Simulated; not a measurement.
**Sb_Si in SiO2 (P3_121), charge +1**

Aim: the structure, spin and electronic states of Sb_Si in SiO2 (P3_121) with charge +1. The model is a cell of 72 host atoms with 1 Si taken out and 1 Sb put in.

Main program and level: unnamed code; plane-wave PAW DFT, r2SCAN; relaxation and single points of a defect supercell at fixed charge in a uniform background.

### Step 1. The starting structure

The cell holds 72 atoms: 23 Si, 48 O and 1 Sb. Cell: a = 9.842 Å, b = 9.842 Å, c = 10.833 Å, α = 90.0°, β = 90.0°, γ = 120.0°. It derives from SiO2 (space group P3_121). Nearest the centre at fractional (0.266, 0.266, 0.500): Sb10 at 0.00 Å, O9 at 1.61 Å, O14 at 1.61 Å, O16 at 1.62 Å, O4 at 1.62 Å, Si30 at 3.06 Å, Si38 at 3.06 Å, Si12 at 3.06 Å. The cell carries charge +1.

Screening for the image-charge correction: ε∞ = (2.49, 2.49, 2.52), ε0 = (4.64, 4.64, 4.86), computed on the host (DFPT, PBEsol, on the r2SCAN cell), and a cell off the functional's own equilibrium shifts the ionic part.

The cell's shortest repeat is 9.8 Å.

### Step 2. Relaxing the atoms, r2SCAN

Random displacements of about 0.05 Å break the site symmetry at the start, so that the relaxation can reach a distorted minimum if there is one. Forces are taken at one point at (¼, ¼, ¼). The cell holds 1 electron fewer than the neutral one, with a uniform background that keeps it neutral on the whole.

Contents of qp1.relax/input.yaml:

```yaml
crystal:
  lattice:
    - [9.84220413, 0.0, 0.0]
    - [-4.92110207, 8.52359881, 0.0]
    - [0.0, 0.0, 10.83306953]
  atoms:
    - { symbol: Si, position: [0.26551436, 0.26551436, 0.0] }
    - { symbol: Si, position: [0.0, 0.23448564, 0.33333333] }
    - { symbol: Si, position: [0.23448564, 0.0, 0.16666667] }
    - { symbol: O, position: [0.13451903, 0.2066065, 0.39229212] }
    - { symbol: O, position: [0.2933935, 0.42791253, 0.05895878] }
    - { symbol: O, position: [0.07208747, 0.36548097, 0.22562545] }
    - { symbol: O, position: [0.2066065, 0.13451903, 0.10770788] }
    - { symbol: O, position: [0.36548097, 0.07208747, 0.27437455] }
    - { symbol: O, position: [0.42791253, 0.2933935, 0.44104122] }
    - { symbol: Sb, position: [0.26551436, 0.26551436, 0.5] }
    - { symbol: Si, position: [0.0, 0.23448564, 0.83333333] }
    - { symbol: Si, position: [0.23448564, 0.0, 0.66666667] }
    - { symbol: O, position: [0.13451903, 0.2066065, 0.89229212] }
    - { symbol: O, position: [0.2933935, 0.42791253, 0.55895878] }
    - { symbol: O, position: [0.07208747, 0.36548097, 0.72562545] }
    - { symbol: O, position: [0.2066065, 0.13451903, 0.60770788] }
    - { symbol: O, position: [0.36548097, 0.07208747, 0.77437455] }
    - { symbol: O, position: [0.42791253, 0.2933935, 0.94104122] }
    - { symbol: Si, position: [0.26551436, 0.76551436, 0.0] }
    - { symbol: Si, position: [0.0, 0.73448564, 0.33333333] }
    - { symbol: Si, position: [0.23448564, 0.5, 0.16666667] }
    - { symbol: O, position: [0.13451903, 0.7066065, 0.39229212] }
    - { symbol: O, position: [0.2933935, 0.92791253, 0.05895878] }
    - { symbol: O, position: [0.07208747, 0.86548097, 0.22562545] }
    - { symbol: O, position: [0.2066065, 0.63451903, 0.10770788] }
    - { symbol: O, position: [0.36548097, 0.57208747, 0.27437455] }
    - { symbol: O, position: [0.42791253, 0.7933935, 0.44104122] }
    - { symbol: Si, position: [0.26551436, 0.76551436, 0.5] }
    - { symbol: Si, position: [0.0, 0.73448564, 0.83333333] }
    - { symbol: Si, position: [0.23448564, 0.5, 0.66666667] }
    - { symbol: O, position: [0.13451903, 0.7066065, 0.89229212] }
    - { symbol: O, position: [0.2933935, 0.92791253, 0.55895878] }
    - { symbol: O, position: [0.07208747, 0.86548097, 0.72562545] }
    - { symbol: O, position: [0.2066065, 0.63451903, 0.60770788] }
    - { symbol: O, position: [0.36548097, 0.57208747, 0.77437455] }
    - { symbol: O, position: [0.42791253, 0.7933935, 0.94104122] }
    - { symbol: Si, position: [0.76551436, 0.26551436, 0.0] }
    - { symbol: Si, position: [0.5, 0.23448564, 0.33333333] }
    - { symbol: Si, position: [0.73448564, 0.0, 0.16666667] }
    - { symbol: O, position: [0.63451903, 0.2066065, 0.39229212] }
    - { symbol: O, position: [0.7933935, 0.42791253, 0.05895878] }
    - { symbol: O, position: [0.57208747, 0.36548097, 0.22562545] }
    - { symbol: O, position: [0.7066065, 0.13451903, 0.10770788] }
    - { symbol: O, position: [0.86548097, 0.07208747, 0.27437455] }
    - { symbol: O, position: [0.92791253, 0.2933935, 0.44104122] }
    - { symbol: Si, position: [0.76551436, 0.26551436, 0.5] }
    - { symbol: Si, position: [0.5, 0.23448564, 0.83333333] }
    - { symbol: Si, position: [0.73448564, 0.0, 0.66666667] }
    - { symbol: O, position: [0.63451903, 0.2066065, 0.89229212] }
    - { symbol: O, position: [0.7933935, 0.42791253, 0.55895878] }
    - { symbol: O, position: [0.57208747, 0.36548097, 0.72562545] }
    - { symbol: O, position: [0.7066065, 0.13451903, 0.60770788] }
    - { symbol: O, position: [0.86548097, 0.07208747, 0.77437455] }
    - { symbol: O, position: [0.92791253, 0.2933935, 0.94104122] }
    - { symbol: Si, position: [0.76551436, 0.76551436, 0.0] }
    - { symbol: Si, position: [0.5, 0.73448564, 0.33333333] }
    - { symbol: Si, position: [0.73448564, 0.5, 0.16666667] }
    - { symbol: O, position: [0.63451903, 0.7066065, 0.39229212] }
    - { symbol: O, position: [0.7933935, 0.92791253, 0.05895878] }
    - { symbol: O, position: [0.57208747, 0.86548097, 0.22562545] }
    - { symbol: O, position: [0.7066065, 0.63451903, 0.10770788] }
    - { symbol: O, position: [0.86548097, 0.57208747, 0.27437455] }
    - { symbol: O, position: [0.92791253, 0.7933935, 0.44104122] }
    - { symbol: Si, position: [0.76551436, 0.76551436, 0.5] }
    - { symbol: Si, position: [0.5, 0.73448564, 0.83333333] }
    - { symbol: Si, position: [0.73448564, 0.5, 0.66666667] }
    - { symbol: O, position: [0.63451903, 0.7066065, 0.89229212] }
    - { symbol: O, position: [0.7933935, 0.92791253, 0.55895878] }
    - { symbol: O, position: [0.57208747, 0.86548097, 0.72562545] }
    - { symbol: O, position: [0.7066065, 0.63451903, 0.60770788] }
    - { symbol: O, position: [0.86548097, 0.57208747, 0.77437455] }
    - { symbol: O, position: [0.92791253, 0.7933935, 0.94104122] }
  host:
    repeats: [2, 2, 2]
    atoms:
      - { symbol: Si, position: [0.53102872, 0.53102872, 0.0] }
      - { symbol: Si, position: [0.0, 0.46897128, 0.66666667] }
      # ... 7 more atoms of the perfect host
total_charge: 1
basis:
  ecutwfc: 500
  xc_grid: 2
hamiltonian:
  xc: r2scan
  pseudopotentials: { kind: paw, paw: { folder: soft_1 } }
kpoints:
  mp_grid: { grid: [1, 1, 1], shift: [0.25, 0.25, 0.25] }
scf:
  occupations: { method: fixed }
  max_iter: 100
output:
  forces: true
  charged_corrections:
    epsilon: [2.49, 2.49, 2.52]
    static_epsilon: [4.64, 4.64, 4.86]
    defect_position: [0.265514, 0.265514, 0.5]
relax:
  f_tol: 0.02
  max_steps: 80
  random_displacement: { amplitude: 0.05, seed: 495 }
checkpoint:
  write: "../qp1.relax.run"
  compress: false
  write_wavefunctions: true
  write_every: 100000
```

Launch:

```sh
$ dft run input.yaml --threads 4 --pin off --max-ram 15073MiB --backend cpu --events-out ev --progress --plain --runs-dir out
```

Numbers of over 12 decimals in the logs are rounded to 6 here.

The program printed:

```text
[... repeated set-up lines and file paths are left out, and long positions are rounded to six places ...]
Engine: dft, aarch64-unknown-linux-gnu
Pseudopotentials: kind: paw
Pseudopotential: Si, paw, valence charge 4, recommended cutoff 500 eV (meta_gga), soft_1/Si.paw
Pseudopotential: O, paw, valence charge 6, recommended cutoff 500 eV (meta_gga), soft_1/O.paw
Pseudopotential: Sb, paw, valence charge 15, recommended cutoff 500 eV (meta_gga), soft_1/Sb.paw
Functional definition: r2SCAN
  parameter k0 = 0.174
  parameter k1 = 0.065
  parameter a1 = 4.9479
  exchange = r2scan_x(k0 = k0, k1 = k1, a1 = a1)
  correlation = r2scan_c
Crystal: 72 atoms, lattice volume = 908.797 Å³
Basis set: ecut = 500 eV, 23025 PW (Γ), exchange–correlation on 144×144×160 points (8 copies of the dense FFT grid, shifted against one another)
Bands: 269, of which v1, the nominal top of the filled ones, is band 197 counted from 1 (196 counted from 0)
Symmetry: 1 space group operations
k-points: 1
Non-local potential: Si, projectors of the file, l = 0: 2, l = 1: 2, l = 2: 1
Non-local potential: O, projectors of the file, l = 0: 2, l = 1: 2, l = 2: 1
Non-local potential: Sb, projectors of the file, l = 0: 2, l = 1: 2, l = 2: 2, l = 3: 1
PAW form: soft (Blöchl's): semilocal exchange-correlation on the pseudo side does not see the compensation charge
PAW frozen core: Si, regenerated for the run's functional (the file was generated under x = pbe(κ = 0.804, μ = 0.219515), c = pbe(β = 0.066725))
PAW frozen core: O, regenerated for the run's functional (the file was generated under x = pbe(κ = 0.804, μ = 0.219515), c = pbe(β = 0.066725))
PAW frozen core: Sb, regenerated for the run's functional (the file was generated under x = pbe(κ = 0.804, μ = 0.219515), c = pbe(β = 0.066725))
PAW one-centre angular grid: Si, 302 points (default); XC on 160 Gauss nodes
PAW one-centre angular grid: O, 302 points (default); XC on 160 Gauss nodes
PAW one-centre angular grid: Sb, 590 points (default); XC on 160 Gauss nodes
Initial density: superposition of atomic densities (chi_scale 0.1, normalization cell, long waves kept (reshape's long-wave potential 0.37 eV rms))
Initial wavefunctions: pseudopotential atomic-orbital guess
Functional: x = r2scan, c = r2scan; τ floored in thin density (d = 2e-4 eV/Å³)
SCF iter   1: F=—  HF=-48606.253858 eV  |F-HF|=—  |Δ(HF+E_count)|=         —  Δρ=1.36e-1  dr2=1.53e2  dr2_τ=1.73e1  ethr=3.10e-3  ⟨swp⟩=5.0  Hψ=1065  notcnv=0  defer=70
preconditioner: auto → Resta (q_TF=auto, 2.374 Å⁻¹)  ε∞=2.6  [insulator: Δε(μ)=6.105 eV  Ē_g=19.345 eV  n_scr=212 (ndim 8)  ℏωp=24.1 eV  f_vac=0.005  ε∞_Penn≈2.6]
SCF iter   2: F=—  HF=-48568.981923 eV  |F-HF|=—  |Δ(HF+E_count)|=    3.73e1  Δρ=4.48e-2  dr2=9.35e0  dr2_τ=3.04e0  ethr=3.10e-3  ⟨swp⟩=3.0  Hψ=626  notcnv=0  defer=70
SCF iter   3: F=—  HF=-48571.931643 eV  |F-HF|=—  |Δ(HF+E_count)|=    2.95e0  Δρ=2.20e-2  dr2=2.40e0  dr2_τ=1.71e-1  ethr=2.37e-3  ⟨swp⟩=3.0  Hψ=207  notcnv=0  defer=70
SCF iter   4: F=—  HF=-48572.378879 eV  |F-HF|=—  |Δ(HF+E_count)|=   4.47e-1  Δρ=2.34e-3  dr2=3.32e-2  dr2_τ=5.71e-3  ethr=6.10e-4  ⟨swp⟩=4.0  Hψ=402  notcnv=0  defer=70
SCF iter   5: F=—  HF=-48572.387529 eV  |F-HF|=—  |Δ(HF+E_count)|=   8.65e-3  Δρ=1.03e-3  dr2=6.53e-3  dr2_τ=9.61e-4  ethr=8.42e-6  ⟨swp⟩=3.0  Hψ=478  notcnv=0  defer=70
SCF iter   6: F=—  HF=-48572.390266 eV  |F-HF|=—  |Δ(HF+E_count)|=   2.74e-3  Δρ=2.93e-4  dr2=6.11e-4  dr2_τ=8.55e-5  ethr=1.66e-6  ⟨swp⟩=2.0  Hψ=390  notcnv=0  defer=70
SCF iter   7: F=—  HF=-48572.390654 eV  |F-HF|=—  |Δ(HF+E_count)|=   3.88e-4  Δρ=6.20e-5  dr2=3.57e-5  dr2_τ=3.20e-6  ethr=1.55e-7  ⟨swp⟩=2.0  Hψ=399  notcnv=0  defer=70
SCF iter   8: F=-48572.390695 eV  HF=-48572.390697 eV  |F-HF|=2.47e-6  |Δ(HF+E_count)|=   4.38e-5  Δρ=3.27e-5  dr2=6.94e-6  dr2_τ=8.01e-7  ethr=2.54e-9  ⟨swp⟩=5.0  Hψ=931  notcnv=0
SCF 1 converged in 8 iterations: F = -48572.390695 eV  dr2 = 6.94e-6
  greatest PAW one-centre occupation: 0.998 electrons in one spin orbital (limit 2), on the Sb atom at site 9 (counted from 0), in its partial waves of l = 2
relax step   1: F+E_penalty+E_count = -48572.39069499 eV  Δ(F+E_penalty+E_count) = +0.000e0 eV  max|allowed force component| = 1.053e1 eV/Å  Δτ_max = 0.0000 Å  (8 SCF iters, dr2 threshold 1.00e-5 eV, accepted)
[... the SCF cycles and remarks between the steps are left out from here to the last step ...]
relax step   2: F+E_penalty+E_count = -48578.94225998 eV  Δ(F+E_penalty+E_count) = -6.552e0 eV  max|allowed force component| = 4.331e0 eV/Å  Δτ_max = 0.1716 Å  (7 SCF iters, dr2 threshold 1.00e-4 eV, accepted)
relax step   3: F+E_penalty+E_count = -48580.85386336 eV  Δ(F+E_penalty+E_count) = -1.912e0 eV  max|allowed force component| = 4.845e-1 eV/Å  Δτ_max = 0.2000 Å  (7 SCF iters, dr2 threshold 1.00e-4 eV, accepted)
relax step   4: F+E_penalty+E_count = -48580.88557786 eV  Δ(F+E_penalty+E_count) = -3.171e-2 eV  max|allowed force component| = 3.079e-1 eV/Å  Δτ_max = 0.0883 Å  (7 SCF iters, dr2 threshold 1.47e-5 eV, accepted)
relax step   5: F+E_penalty+E_count = -48580.91661062 eV  Δ(F+E_penalty+E_count) = -3.103e-2 eV  max|allowed force component| = 4.331e-2 eV/Å  Δτ_max = 0.0516 Å  (7 SCF iters, dr2 threshold 5.92e-6 eV, accepted)
SCF iter   1: F=—  HF=-48580.909462 eV  |F-HF|=—  |Δ(HF+E_count)|=         —  Δρ=1.74e-3  dr2=1.77e-2  dr2_τ=2.21e-1  ethr=5.33e-5  ⟨swp⟩=5.0  Hψ=532  notcnv=0  defer=70
SCF iter   2: F=—  HF=-48580.919752 eV  |F-HF|=—  |Δ(HF+E_count)|=   1.03e-2  Δρ=1.03e-3  dr2=6.76e-3  dr2_τ=2.99e-4  ethr=4.50e-6  ⟨swp⟩=2.0  Hψ=459  notcnv=0  defer=70
SCF iter   3: F=—  HF=-48580.918842 eV  |F-HF|=—  |Δ(HF+E_count)|=   9.10e-4  Δρ=4.33e-4  dr2=1.12e-3  dr2_τ=1.83e-4  ethr=1.71e-6  ⟨swp⟩=2.0  Hψ=404  notcnv=0  defer=70
SCF iter   4: F=—  HF=-48580.918659 eV  |F-HF|=—  |Δ(HF+E_count)|=   1.83e-4  Δρ=1.59e-4  dr2=1.12e-4  dr2_τ=1.35e-5  ethr=2.85e-7  ⟨swp⟩=2.0  Hψ=399  notcnv=0  defer=70
SCF iter   5: F=—  HF=-48580.918697 eV  |F-HF|=—  |Δ(HF+E_count)|=   3.82e-5  Δρ=5.89e-5  dr2=2.76e-5  dr2_τ=3.51e-6  ethr=2.84e-8  ⟨swp⟩=2.0  Hψ=402  notcnv=0  defer=64
SCF iter   6: F=—  HF=-48580.919441 eV  |F-HF|=—  |Δ(HF+E_count)|=   7.44e-4  Δρ=2.16e-5  dr2=3.55e-6  dr2_τ=3.25e-7  ethr=7.01e-9  ⟨swp⟩=2.0  Hψ=385  notcnv=0  defer=64
SCF iter   7: F=—  HF=-48580.919440 eV  |F-HF|=—  |Δ(HF+E_count)|=   1.05e-6  Δρ=6.63e-6  dr2=3.32e-7  dr2_τ=1.93e-8  ethr=9.01e-10  ⟨swp⟩=2.0  Hψ=348  notcnv=0  defer=64
SCF iter   8: F=-48580.919440 eV  HF=-48580.919440 eV  |F-HF|=7.10e-9  |Δ(HF+E_count)|=   1.12e-8  Δρ=2.49e-6  dr2=3.81e-8  dr2_τ=4.23e-9  ethr=2.54e-11  ⟨swp⟩=5.0  Hψ=979  notcnv=0
SCF 6 converged in 8 iterations: F = -48580.919440 eV  dr2 = 3.81e-8
relax step   6: F+E_penalty+E_count = -48580.91943982 eV  Δ(F+E_penalty+E_count) = -2.829e-3 eV  max|allowed force component| = 1.415e-2 eV/Å  Δτ_max = 0.0199 Å  (8 SCF iters, accepted)
NSCF: frozen V_eff on 1 k-points
the band table was solved once a step of the walk had ended and its energy, with any forces and stress, was formed, with the checks that follow a solve (1458 applications of the Hamiltonian). They found nothing against the state; [...]
iter 1 solved again at ethr=9.69e-12 eV; its pass at ethr=3.10e-3 eV (dr2=3.82e-8 eV) is discarded
SCF iter   1: F=—  HF=-48580.919440 eV  |F-HF|=—  |Δ(HF+E_count)|=         —  Δρ=2.49e-6  dr2=3.81e-8  dr2_τ=4.23e-9  ethr=9.69e-12  ⟨swp⟩=1.0  Hψ=749  notcnv=0
SCF iter   2: F=-48580.919440 eV  HF=-48580.919440 eV  |F-HF|=3.35e-10  |Δ(HF+E_count)|=   5.29e-9  Δρ=9.92e-7  dr2=5.87e-9  dr2_τ=6.16e-10  ethr=9.67e-12  ⟨swp⟩=4.0  Hψ=778  notcnv=0
SCF 7 converged in 2 iterations: F = -48580.919440 eV  dr2 = 5.87e-9
NSCF: frozen V_eff on 1 k-points
the band table was solved once a step of the walk had ended and its energy, with any forces and stress, was formed, with the checks that follow a solve (952 applications of the Hamiltonian). They found nothing against the state; [...]
SCF converged after 2 iterations
Free energy (F): -48580.919440 eV
Harris-Foulkes:  -48580.919440 eV  (|F-HF|=3.35e-10)
Internal energy: -48580.919440 eV  (E = F + TS)
E sigma→0 (E₀):  -48580.919440 eV
Fermi energy:    2.302420 eV
--- Per-component energies (eV) ---
  E_band       = -2120.485392
  E_kinetic    = 9498.453146
  E_local      = -25327.770838  (includes V_loc(G=0)·N_el)
  E_nonlocal   = 3363.055441
  E_hartree    = 9422.777912
  E_xc         = -4746.487741
  E_vxc        = -6248.206133  (∫ρ·V_xc dr)
  E_paw        = -24455.896137  (= ΣΔE_a)
  E_vpaw       = -2642.572746  (= ΣTr[D̂ρ^β])
  E_aug_tail   = 0.013586  (compensation charges beyond the density's cutoff)
  E_vtau       = 390.986332  (kinetic-family band-sum trace: ∫τ·v_τ [+ j·A + Jᵃ·Aᵃ] dr)
  E_ewald      = -16332.279731
  E_core_change = -2.785078  (= ΣΔE_core)
  E_smearing   = -0.000000  (= −TS)
  E_closure    = 0.000000  (closes the sum)
  E_deformation_potential = 12.072749  (in the stress; not in F)
  Σ components = -48580.919440   (vs F -48580.919440, Δ=0.00e0)
--- Forces (eV/Å), atoms counted from 1 ---
  atom   1  Si     0.00253840    -0.00341517     0.00297203
  atom   2  Si     0.00099678     0.00296663    -0.00240869
  [... 1 atom left out ...]
  atom   4  O      0.00883071     0.00723858     0.00472554
  [... 4 atoms left out ...]
  atom   9  O     -0.01147744    -0.00116141     0.00609994
  atom  10  Sb     0.00192248    -0.00649911    -0.00182213
  [... 1 atom left out ...]
  atom  12  Si     0.00403146     0.00194729     0.00435412
  [... 1 atom left out ...]
  atom  14  O      0.00556737    -0.00760230    -0.00310849
  [... 1 atom left out ...]
  atom  16  O     -0.00226865     0.01414255    -0.00461228
  [... 13 atoms left out ...]
  atom  30  Si    -0.00117984     0.00622124     0.00155191
  [... 1 atom left out ...]
  atom  32  O     -0.00240232    -0.00235380     0.00589339
  [... 5 atoms left out ...]
  atom  38  Si     0.00388967     0.00366621    -0.00096736
  [... 34 atoms left out ...]
  max |Σ_I F_I| component: 3.62e-4 eV/Å
--- Charged-cell corrections in eV (Makov–Payne, q = +1.000 e, ε = [4.640, 4.640, 4.860]) ---
  F (periodic)     = -48580.919440  (uncorrected; the corrections below are reported, never added to it)
  E_corr1          = +0.447975  (monopole, q²α_M/2ε̄L, of the cell on which ε is isotropic)
  F Makov-Payne    = -48580.471465  (F + E_corr1; no measured alignment; for a localised charge, not one spread in a band: unchecked)
  no potential alignment in this run, which stands beside a crystal: run the host's input off dft write-host-input, and read the two finished runs by dft place-levels (neither reads a slab, a wire or a sheet, whose cell leaves a vacuum)
--- Band table (eV) ---
  k-point 0: bands = ["-27.7243", "-27.6993", "-27.6965", "-27.4299", [... 261 left out ...] "15.0475", "15.0780", "15.1772", "15.2238"]
--- Relaxed structure (6 steps of the walk, 6 accepted, 0 SCFs on fresh bases) ---
  F+E_penalty+E_count = -48580.91943982 eV   max|allowed force component| = 1.415e-2 eV/Å
  atoms:
    - { symbol: Si, position: [0.271161, 0.271283, -0.000320] }
    - { symbol: Si, position: [-0.007383, 0.232010, 0.324007] }
    [... 1 atom left out ...]
    - { symbol: O, position: [0.130256, 0.193582, 0.370440] }
    [... 4 atoms left out ...]
    - { symbol: O, position: [0.464069, 0.305294, 0.442283] }
    - { symbol: Sb, position: [0.273278, 0.273444, 0.499721] }
    [... 1 atom left out ...]
    - { symbol: Si, position: [0.232021, -0.007158, 0.675491] }
    [... 1 atom left out ...]
    - { symbol: O, position: [0.304944, 0.464229, 0.556978] }
    [... 1 atom left out ...]
    - { symbol: O, position: [0.193774, 0.130619, 0.629140] }
    [... 13 atoms left out ...]
    - { symbol: Si, position: [0.230344, 0.515620, 0.673722] }
    [... 1 atom left out ...]
    - { symbol: O, position: [0.291496, 0.938934, 0.555894] }
    [... 5 atoms left out ...]
    - { symbol: Si, position: [0.515428, 0.230511, 0.325640] }
    [... 34 atoms left out ...]
```

Wall time 2.2 min (4 threads of Arm Neoverse V1, shared host); peak memory 2.2 GiB; 8.4 min of CPU time.

Step by step:

```tsv
step	energy less that of the first step (eV)	largest force component (eV/Å)
1	0.0000	10.5302
2	-6.5516	4.3307
3	-8.4632	0.4845
4	-8.4949	0.3079
5	-8.5259	0.0433
6	-8.5287	0.0141
```

The atoms that moved most (Å, from the sites as typed, ahead of the random displacement, the mean shift of all atoms taken out):

```tsv
atom	dx	dy	dz	length
O14	-0.067	0.303	-0.018	0.311
O9	0.295	0.095	0.017	0.310
O16	-0.109	-0.040	0.235	0.262
O4	0.020	-0.118	-0.234	0.262
Si38	0.169	-0.041	-0.080	0.192
Si30	-0.120	0.126	0.080	0.191
O34	-0.114	0.121	0.079	0.184
O40	0.161	-0.039	-0.078	0.183
```

The largest force component ends at 0.0141 eV/Å, within the tolerance of 0.02 eV/Å. The energy fell by 8.53 eV, counted from the randomly displaced start.

Neighbours of Sb10 at the end:

```tsv
atom	distance (Å)
O14	1.850
O9	1.850
O16	1.858
O4	1.859
Si2	3.208
Si12	3.209
Si30	3.228
Si38	3.228
```

[end of part 1 of 2]

[Logs are printed without paths, hosts, clocks, repeated set-up lines and the standing remarks that a program may print on its own settings, such as how far it seeks lower states.]

[Hosts, paths, dates, database ids (printed as entryN), source tags and the programs' standing remarks are cut or masked in the printed files.]

[A defect's name tells the site on which it was built; relaxed atoms can leave that site.]

[For some hosts the program warned that the k-mesh of the response run may be too coarse for force constants and the static dielectric constant; such warnings are not shown here.]
